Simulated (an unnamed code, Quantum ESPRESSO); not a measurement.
# KBr (Pm-3m): phonons by linear response, part 4 of 4

Aim: the phonon dispersion of KBr (Pm-3m), checked by a second program.

Quantum ESPRESSO 7.5; DFT LDA, scalar-relativistic, plane waves, JTH PAW pseudopotentials.

So far. Step 9 (Zone-centre analysis): The rule moves no optical mode by more than 0.1 cm⁻¹. Step 11 (The LO-TO splitting (1 0 0)): The field moves one mode, from 106 to 163 cm⁻¹; the others stay.

## 13. A second program

The same cell goes through another code, with its own cutoff. The potentials differ. Its k mesh is centred on Γ.

This step: DFT LDA, scalar-relativistic, plane waves, PseudoDojo norm-conserving pseudopotentials (unnamed code).

input.yaml reads:

```yaml
crystal:
  lattice:
    - [3.832695649, 0.0, 0.0]
    - [0.0, 3.832695649, 0.0]
    - [0.0, 0.0, 3.832695649]
  atoms:
    - { symbol: K, position: [0.0, 0.0, 0.0] }
    - { symbol: Br, position: [0.5, 0.5, 0.5] }
kpoints:
  mp_grid: { grid: [6, 6, 6] }
hamiltonian:
  xc: lda
  pseudopotentials: { kind: nc, accuracy: standard }
scf:
  occupations: { method: fixed }
output:
  eigenvalues: true
phonons:
  method: dfpt
  dielectric: true
  rigid_motions: translations
  qmesh: [2, 2, 2]
  temperatures: { t_max: 1000, t_step: 50 }
  qpath:
    path:
      - [[0.0, 0.0, 0.0], [0.0, 0.5, 0.0], [0.5, 0.5, 0.0], [0.0, 0.0, 0.0], [0.5, 0.5, 0.5], [0.0, 0.5, 0.0]]
      - [[0.5, 0.5, 0.5], [0.5, 0.5, 0.0]]
    npoints: 12
```

Launch:

```sh
$ dft run input.yaml --threads 2 --pin off --max-ram 4096MiB --backend cpu --events-out ev --progress --plain --runs-dir out
```

Log:

```text
Engine: dft, x86_64-unknown-linux-gnu
Pseudopotentials: kind: nc
Pseudopotential: K, nc, valence charge 9, recommended cutoff 979.609905 eV (normal), K.nc.paw (PseudoDojo's, or run here from an input of PseudoDojo's; its table is named by hamiltonian.pseudopotentials.accuracy)
Pseudopotential: Br, nc, valence charge 7, recommended cutoff 598.650497 eV (normal), Br.nc.paw (PseudoDojo's, or run here from an input of PseudoDojo's; its table is named by hamiltonian.pseudopotentials.accuracy)
Functional definition: SPW92
  exchange = slater_x
  correlation = pw_c
Crystal: 2 atoms, lattice volume = 56.301 Å³
Basis set: ecut = 979.609905 eV, 3887 PW (Γ), exchange–correlation on 80×80×80 points (8 copies of the dense FFT grid, shifted against one another)
Bands: 12, of which v1, the nominal top of the filled ones, is band 8 counted from 1 (7 counted from 0)
Symmetry: 48 space group operations
k-points: 40 of 216 (irreducible under 8 space group operations, time reversal used)
Non-local potential: K, projectors of the file, l = 0: 2, l = 1: 2, l = 2: 2
Non-local potential: Br, projectors of the file, l = 0: 2, l = 1: 2, l = 2: 2
Initial density: superposition of atomic densities (chi_scale 0.1, normalization cell, long waves kept (reshape's long-wave potential 0.00 eV rms))
Initial wavefunctions: pseudopotential atomic-orbital guess
Functional: x = slater, c = lda
SCF iter   1: F=—  HF=-1247.827844 eV  |F-HF|=—  |Δ(HF+E_count)|=         —  Δρ=4.11e-2  dr2=1.58e0  ethr=3.10e-3  ⟨swp⟩=6.4  Hψ=3111  notcnv=0  defer=66
preconditioner: auto → none  [insulator: Δε(μ)=2.922 eV  Ē_g=14.642 eV  n_scr=6 (ndim 8)  ℏωp=18.5 eV  f_vac=0.000  ε∞_Penn≈2.6]
SCF iter   2: F=—  HF=-1247.142168 eV  |F-HF|=—  |Δ(HF+E_count)|=   6.86e-1  Δρ=8.90e-3  dr2=5.11e-2  ethr=3.10e-3  ⟨swp⟩=3.7  Hψ=1466  notcnv=0  defer=68
SCF iter   3: F=—  HF=-1247.128898 eV  |F-HF|=—  |Δ(HF+E_count)|=   1.33e-2  Δρ=3.88e-3  dr2=6.36e-3  ethr=3.20e-4  ⟨swp⟩=2.0  Hψ=676  notcnv=0  defer=72
SCF iter   4: F=—  HF=-1247.128320 eV  |F-HF|=—  |Δ(HF+E_count)|=   5.78e-4  Δρ=7.45e-4  dr2=2.12e-4  ethr=3.98e-5  ⟨swp⟩=4.0  Hψ=858  notcnv=0  defer=74
SCF iter   5: F=—  HF=-1247.128361 eV  |F-HF|=—  |Δ(HF+E_count)|=   4.11e-5  Δρ=5.40e-5  dr2=1.46e-6  ethr=1.33e-6  ⟨swp⟩=2.6  Hψ=713  notcnv=0  defer=74
SCF iter   6: F=—  HF=-1247.128364 eV  |F-HF|=—  |Δ(HF+E_count)|=   2.94e-6  Δρ=1.16e-5  dr2=9.46e-8  ethr=9.15e-9  ⟨swp⟩=2.6  Hψ=846  notcnv=0  defer=70
SCF iter   7: F=—  HF=-1247.128364 eV  |F-HF|=—  |Δ(HF+E_count)|=   2.76e-8  Δρ=2.26e-6  dr2=2.03e-9  ethr=5.91e-10  ⟨swp⟩=2.5  Hψ=787  notcnv=0  defer=70
SCF iter   8: F=-1247.128364 eV  HF=-1247.128364 eV  |F-HF|=6.14e-11  |Δ(HF+E_count)|=  4.02e-10  Δρ=3.45e-7  dr2=8.37e-11  ethr=1.00e-12  ⟨swp⟩=14.1  Hψ=4745  notcnv=0
SCF 1 converged in 8 iterations: F = -1247.128364 eV  dr2 = 8.37e-11
DFPT response loops at Γ: preconditioner auto → none (the input reference at scf.mixing.eps_inf says where Resta's filter doesn't serve); β = 0.50; Broyden in place of MSR1
── the response to a field inside a basis, on 8×8×8 k-points: an SCF that follows is theirs, and a resumed run solves both again ──
Bands: 9, of which v1, the nominal top of the filled ones, is band 8 counted from 1 (7 counted from 0)
k-points: 20 of 512
Initial density: handed on by an earlier stage of this run
Initial wavefunctions: pseudopotential atomic-orbital guess (no wavefunctions were taken with the density)
Eigensolver: Dense (20 Hₖ)
SCF iter   1: F=—  HF=-1247.127583 eV  |F-HF|=—  |Δ(HF+E_count)|=         —  Δρ=5.77e-5  dr2=3.72e-7  ethr=1.00e-1
preconditioner: auto → none  [insulator: Δε(μ)=4.510 eV  Ē_g=13.554 eV  n_scr=6 (ndim 8)  ℏωp=18.5 eV  f_vac=0.000  ε∞_Penn≈2.9]
SCF iter   2: F=-1247.127584 eV  HF=-1247.127584 eV  |F-HF|=1.13e-7  |Δ(HF+E_count)|=   2.93e-7  Δρ=2.89e-5  dr2=6.29e-8  ethr=2.33e-9
SCF 1 converged in 2 iterations: F = -1247.127584 eV  dr2 = 6.29e-8
DFPT response loops at Γ: mixed as the last ones told, above
WARN: field response: ε∞ stands inside a basis, on 8×8×8 points; the force constants stand on the 6×6×6 k-mesh, whose period is 13.74 times the interband length at k = (0.0000, 0.0000, 0.0000), direct gap 4.338 eV, under 14: take them and everything formed from them as unconverged, and compare with a denser kpoints.mp_grid
NSCF: frozen V_eff on 20 k-points
NSCF: frozen V_eff on 128 k-points
DFPT response loops at q = (0, 0, -0.5) (fractional): preconditioner auto → Resta (q_TF=auto, 2.212 Å⁻¹)  ε∞=3.9 (no band partly filled); β = 1.00, the filter's whole step (`scf.mixing.beta` (0.50) is not read by the response loops at its default; to damp them type it under 1.00, their step now; it binds the ground state too); Broyden in place of MSR1
NSCF: frozen V_eff on 128 k-points
DFPT response loops at q = (0, -0.5, -0.5) (fractional): preconditioner auto → none (the input reference at scf.mixing.eps_inf says where Resta's filter doesn't serve); β = 0.50; Broyden in place of MSR1
NSCF: frozen V_eff on 80 k-points
DFPT response loops at q = (-0.5, -0.5, -0.5) (fractional): mixed as the last ones told, above
SCF converged after 8 iterations
Free energy (F): -1247.128364 eV
Harris-Foulkes:  -1247.128364 eV  (|F-HF|=6.14e-11)
Internal energy: -1247.128364 eV  (E = F + TS)
E sigma→0 (E₀):  -1247.128364 eV
Fermi energy:    3.478303 eV
--- Per-component energies (eV) ---
  E_band       = -104.706236
  E_kinetic    = 400.277792
  E_local      = -842.722228  (includes V_loc(G=0)·N_el)
  E_nonlocal   = 179.497216
  E_hartree    = 209.979745
  E_xc         = -311.454884
  E_vxc        = -261.718675  (∫ρ·V_xc dr)
  E_ewald      = -882.706004
  E_smearing   = -0.000000  (= −TS)
  E_closure    = -0.000000  (closes the sum)
  Σ components = -1247.128364   (vs F -1247.128364, Δ=0.00e0)
--- Band table (eV; the first three rows and the last of 40) ---
  k-point 0: bands = [... 4 lower, -8.2766, 3.1570, 3.1570, 3.1570, 7.4950, 8.8107, 8.8107, 13.2664]
  k-point 1: bands = [... 4 lower, -8.2329, 2.4165, 3.1528, 3.1528, 8.2070, 9.0502, 9.5856, 13.1862]
  k-point 2: bands = [... 4 lower, -8.1325, 1.3549, 3.1425, 3.1425, 9.4502, 9.7202, 11.1195, 13.2024]
  k-point 39: bands = [... 4 lower, -8.4664, 1.5475, 1.5475, 1.5475, 10.9502, 10.9502, 10.9502, 13.3259]
--- Phonons (Γ-DFPT): 2 representative perturbations + reference, on 40 of 216 k-points (Σ response iterations 7) ---
  k mesh reduced under 8 symmetry operations, with k and −k counted as one. Each operation leaves every solved perturbation unchanged. A smaller set is not considered because the run solves the response to a homogeneous field
  ASR residual: 6.089e-4 → 0.000e0 eV/Å²; symmetrization residual: 6.440e-7 eV/Å²
  ASR residual per site (eV/Å²): 6.09e-4 1.89e-4
  Γ frequencies (cm⁻¹): 0.00 0.00 0.00 104.78 104.78 104.78
  ε∞ (high-frequency dielectric tensor):
        3.125367     0.000000     0.000000
        0.000000     3.125367     0.000000
        0.000000     0.000000     3.125367
  ε⁰ (static dielectric tensor: ions relaxed, cell fixed):
        7.453187    -0.000000     0.000000
       -0.000000     7.453187     0.000000
        0.000000     0.000000     7.453187
  ε⁰ − ε∞ (ionic part):
        4.327820    -0.000000     0.000000
       -0.000000     4.327820     0.000000
        0.000000     0.000000     4.327820
  softest optical mode at Γ: 104.78 cm⁻¹; the repairs (sum rule, projections) moved no ω² at Γ by more than (2.06 cm⁻¹)²
  Born effective charges Z* (e; rows j = field, columns β = displacement):
    site 0:
         1.19468   -0.00000    0.00000
        -0.00000    1.19468    0.00000
         0.00000    0.00000    1.19468
    site 1:
        -1.19468    0.00000    0.00000
         0.00000   -1.19468    0.00000
         0.00000    0.00000   -1.19468
  Z* charge neutrality: 8.653e-4 e pre-enforcement
  solved inside a basis spanned on kpoints, on 8×8×8 k-points, its susceptibility summed on 10×10×10: ε∞ is read to err by 7.0e-3, Z* by 1.0e-2 e (field_mesh: kpoints solves on kpoints); Z* is corrected for what the basis lacks
  optical modes at Γ without the LO–TO term, one row a degenerate level:
      ω (cm⁻¹)  modes    IR ((D/Å)²/amu)
        104.78      3             3.7628
  optical modes at Γ + LO–TO along q̂ = [1.0000, 0.0000, 0.0000]:
      ω (cm⁻¹)  modes    IR ((D/Å)²/amu)
        104.78      2             2.5085
        161.81      1             1.2543
  optical modes at Γ + LO–TO along q̂ = [0.0000, 1.0000, 0.0000]:
      ω (cm⁻¹)  modes    IR ((D/Å)²/amu)
        104.78      2             2.5085
        161.81      1             1.2543
  optical modes at Γ + LO–TO along q̂ = [0.0000, 0.0000, 1.0000]:
      ω (cm⁻¹)  modes    IR ((D/Å)²/amu)
        104.78      2             2.5085
        161.81      1             1.2543
--- Phonons (arbitrary-q DFPT): 4 irreducible q on the 2×2×2 mesh ---
  q = [0.0000, 0.0000, 0.0000] (star 1, of the zone-centre solve; hermiticity 1.21e-6, symmetrization 2.72e-14): -0.00 0.00 0.00 104.78 104.78 104.78
  q = [0.0000, 0.0000, -0.5000] (star 3, 4 solved perturbations in 208 linear systems a pass and spin channel, the states on 64 of 216 k-point pairs; hermiticity 3.42e-9, symmetrization 1.70e-9): 56.84 56.84 80.18 80.18 110.03 156.17
  q = [0.0000, -0.5000, -0.5000] (star 3, 4 solved perturbations in 208 linear systems a pass and spin channel, the states on 64 of 216 k-point pairs; hermiticity 3.71e-6, symmetrization 3.25e-12): 48.12 74.86 85.65 85.65 128.80 128.80
  q = [-0.5000, -0.5000, -0.5000] (star 1, 2 solved perturbations on 40 of 216 k-point pairs; hermiticity 4.08e-12, symmetrization 2.04e-12): 95.81 95.81 95.81 116.63 116.63 116.63
  sum rule: each row above includes the acoustic sum rule's correction from the zone centre's row sums; it moved no ω² by more than (2.06 cm⁻¹)²
  mesh force constants: q→R imaginary residual 1.31e-17; ASR residual 6.089e-4 → 0.000e0 eV/Å²; symmetrization residual 1.110e-15 eV/Å²
  interpolated dispersion: 75 rows × 6 modes
  density of states and harmonic sums: on the 16×16×16 q-mesh, interpolated from the force constants of a 2×2×2 supercell (with the dipole–dipole term)
  largest difference from the sums on the solved wave vectors: F 7.91e-2 eV, S 1.11e-4 and C_V 3.22e-5 eV/K
  zero-point energy: 0.034373 eV/cell   skipped modes (ω ≤ 0): 3   left out of the sums: 1.22e-4 of the cell's modes: C_V's classical limit lies that fraction below 3 k_B per atom; for a crystal, a wire or a layer, F and S can be off by more, and a phonons.interpolated_qmesh denser along its periods is the remedy for the sampling
```

Wall time 63 s (2 threads of Intel Xeon Platinum 8488C (Sapphire Rapids), shared host); peak memory 0.74 GiB; 91 s of CPU time.

Numbers from this step:

```
gap on the k-mesh                                : 4.017 eV
sum-rule residual before enforcement             : 6.09e-4 eV/Å²
miss of the charge sum rule                      : 8.65e-4 e
estimated error of the dielectric tensor         : 0.006977
estimated error of the Born charges              : 0.01001 e
lowest frequency on the path                     : 0 cm⁻¹
mean frequency                                   : 92.4 cm⁻¹
Debye temperature (second moment)                : 180 K
logarithmic mean frequency                       : 87.1 cm⁻¹
highest optical zone-centre mode (no LO-TO term) : 104.8 cm⁻¹
lowest optical zone-centre mode                  : 104.8 cm⁻¹
mean high-frequency dielectric constant          : 3.125
largest Born charge in size (third of the trace) : 1.195 e
mean static dielectric constant                  : 7.453
```

Transverse modes. Lines of the infrared spectrum (strongest = 100):

```tsv
position (cm⁻¹)	label	IR intensity ((D/Å)²/amu), degenerate modes summed, relative
105	T1u	100
```

The log warns that the force constants on this k mesh are to be taken as unconverged.

## 14. The two compared: QE JTH and the unnamed code, PseudoDojo

Numbers from this step:

- root-mean-square difference: 1.11 cm⁻¹
- largest difference: 1.5 cm⁻¹
- root-mean-square difference on the path: 1 cm⁻¹
- largest difference on the path: 1.5 cm⁻¹

The 12 of 21 modes that differ most. Frequencies side by side:

```tsv
q (reciprocal lattice)	mode	QE JTH (cm⁻¹)	unnamed code, PseudoDojo (cm⁻¹)
0 0 0	4	106.3	104.8
0 0 0	5	106.3	104.8
0 0 0	6	106.3	104.8
0 0 -0.5	3	81.52	80.18
0 0 -0.5	4	81.52	80.18
0 -0.5 -0.5	1	49.34	48.12
0 -0.5 -0.5	2	76.26	74.86
0 -0.5 -0.5	5	130.3	128.8
0 -0.5 -0.5	6	130.3	128.8
-0.5 -0.5 -0.5	4	117.7	116.6
-0.5 -0.5 -0.5	5	117.7	116.6
-0.5 -0.5 -0.5	6	117.7	116.6
```

The two runs side by side. Further quantities:

```tsv
quantity	QE JTH	unnamed code, PseudoDojo
mean ε∞	3.147	3.125
largest Born charge in size (e; the first before, the second after the charge sum rule)	1.203	1.195
```

The interpolated bands of the two lie on top of each other.

At the solved wavevectors the largest difference (acoustic modes at Γ apart) is 1.0 % of the highest mode.

## 15. Results

```yaml
space_group_after_relaxation: Pm-3m
volume_per_atom: 28.2 Å³
gap_on_the_k_mesh: 4.01 eV
highest_optical_zone_centre_mode_no_lo_to_term: 106.3 cm⁻¹
highest_mode_moved_by_the_lo_to_term: 162.8 cm⁻¹
mean_high_frequency_dielectric_constant: 3.15
largest_born_charge_in_size_third_of_the_trace: 1.20 e
mean_static_dielectric_constant: 7.39
q_mesh: 2×2×2
lowest_mode_on_the_q_mesh_acoustic_ones_at_the_zone_centre_apart: 49.3 cm⁻¹
zero_point_energy_per_atom: 17.4 meV
heat_capacity_at_300_k: 24.5 J/(mol atoms K)
vibrational_entropy_at_300_k: 46.7 J/(mol atoms K)
imaginary_modes_on_the_q_mesh: none
largest_difference_from_dft_pseudodojo: 1.5 cm⁻¹
```

**Reading.** KBr (Pm-3m) is dynamically stable on the 2×2×2 mesh; its spectrum reaches 163 cm⁻¹. At the LDA level the optical modes of KBr (Pm-3m) at the zone centre (no LO-TO term) lie at 106 cm⁻¹. Along the directions run, the highest mode that the macroscopic field moves lies at 163 cm⁻¹. Lattice motion raises the mean dielectric constant from 3.147 to 7.390. The Born charge of Br is -1.203 e against a formal charge of -1, somewhat above it. The Lyddane-Sachs-Teller relation holds: (ωLO/ωTO)² is 2.35 and ε₀/ε∞ is 2.35. QE JTH and the unnamed code, PseudoDojo differ by 1.1 cm⁻¹ in the root mean square and by 1.5 cm⁻¹ at most, 1.0 % of the highest mode compared (acoustic modes at Γ left out; ph.x's values are those before the sum rule); the two use different potentials, and the cell was not relaxed for the second set. These are harmonic frequencies at zero temperature: anharmonic shifts and linewidths and thermal expansion are left out. The unnamed code's log warns that force constants on this k mesh are to be taken as unconverged, an error that the frequencies of both programs share. The q mesh stands for a supercell only 7.7 Å across, so branches between the solved wavevectors are rough. The structure comes from a database and need not be the phase that is stable at ambient conditions.

[Host names and launcher messages were left out of these logs when they were recorded.]

[Logs are printed without paths, hosts, clocks, repeated set-up lines and the standing remarks that a program may print on its own settings, such as how far it seeks lower states.]

[Hosts, paths, dates, database ids (printed as entryN), source tags and the programs' standing remarks are cut or masked in the printed files.]
